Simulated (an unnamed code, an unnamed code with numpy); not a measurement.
## SiC (Moissanite 3C): gap against V/V0, fitted and tested on a withheld row

System: SiC (Moissanite 3C), 1 Si and 1 C in the cell, space group F-43m. Cell as run: a = 3.081, b = 3.081, c = 3.081 Å, angles 60.0, 60.0, 60.0°, 2 atoms. From the study “SiC (Moissanite 3C): band edges against volume”.

Method: DFT r2SCAN, scalar-relativistic, plane waves, PAW; PAW set soft_1 (unnamed code). Settings shared by all rows: cutoff 500 eV, 8×8×8 k-mesh. A parabola through the 5 volumes nearest rest with the conduction minimum at X gives dE_g/dlnV = 0.67 eV at V/V0 = 1, and the pressures give a bulk modulus of 228 GPa there, so the gap moves by -3 meV/GPa. Semilocal functionals usually give gaps that are too small, and light masses that are too light along with them. Without spin–orbit coupling the valence top is threefold; the coupling would split off one band and change the heavy-hole masses.

Symmetry fixes shape and sites; hole masses are thermal values and scatter by a few per cent.

Results; the value marked ? is withheld:

```tsv
V/V0	gap (eV)
0.88	?
0.91	1.6409
0.94	1.6664
0.96	1.6820
0.98	1.6967
1	1.7105
1.02	1.7235
1.04	1.7356
1.06	1.7468
```

Q: What gap should the row at V/V0 = 0.88 hold? Fit a suitable law to the other rows.

**Law.** While the same band edges bound the gap, it moves smoothly with the deformation; a parabola in u = ln(V/0.98) holds the slope and its change. In symbols, E_g = c0 + c1 u + c2 u², with gap in eV.

**Fit.** Least squares on 8 rows gives c0 = 1.69674, c1 = 0.697686 and c2 = -0.752503.

```tsv
V/V0	u	computed	fit	computed − fit
0.91	-0.074108	1.6409	1.64090	0.00000
0.94	-0.041673	1.6664	1.66636	0.00004
0.96	-0.020619	1.6820	1.68203	-0.00003
0.98	0	1.6967	1.69674	-0.00004
1	0.020203	1.7105	1.71053	-0.00003
1.02	0.040005	1.7235	1.72345	0.00005
1.04	0.059423	1.7356	1.73554	0.00006
1.06	0.078472	1.7468	1.74685	-0.00005
```

The slope at u = 0 is 0.698 eV per unit of ln V, the volume deformation potential of the gap.

**Prediction.** At V/V0 = 0.88, u = -0.10763, so the law predicts 1.61293 eV. The computed value is 1.6129 eV, within one unit of its last digit of the prediction. The row lies beyond the fitted rows, so this is an extrapolation. The miss is of the size of the rounding of the printed values.

Wall times in the study that this comes from, which may hold more runs than are used here (unnamed code, r2SCAN, SiC, 2 atoms, k-mesh 8×8×8, cutoff 500 eV), all on 4 threads of Intel Xeon Platinum 8375C at 2.90GHz (Ice Lake), shared host:

| run | dense mesh | runs | wall time |
| --- | --- | --- | --- |
| SCF | – | 10 | 0.61 to 0.71 s each |
| cell relaxation | – | 2 | 1.2 to 2.3 s each |
| SCF, dense-mesh levels and bands, from a saved state | 16×16×16 | 9 | 1.3 to 1.7 s each |
| SCF and states at listed k-points, from a saved state | – | 9 | 0.98 to 1.2 s each |

Each time is that of one step. Some steps read the files of earlier runs, which need not all be listed here.

[Launcher and loader lines and one remark on files are left out of these logs.]

[Logs are printed without paths, hosts, clocks, repeated set-up lines and the standing remarks that a program may print on its own settings, such as how far it seeks lower states.]

[Hosts, paths, dates, database ids (printed as entryN), source tags and the programs' standing remarks are cut or masked in the printed files.]
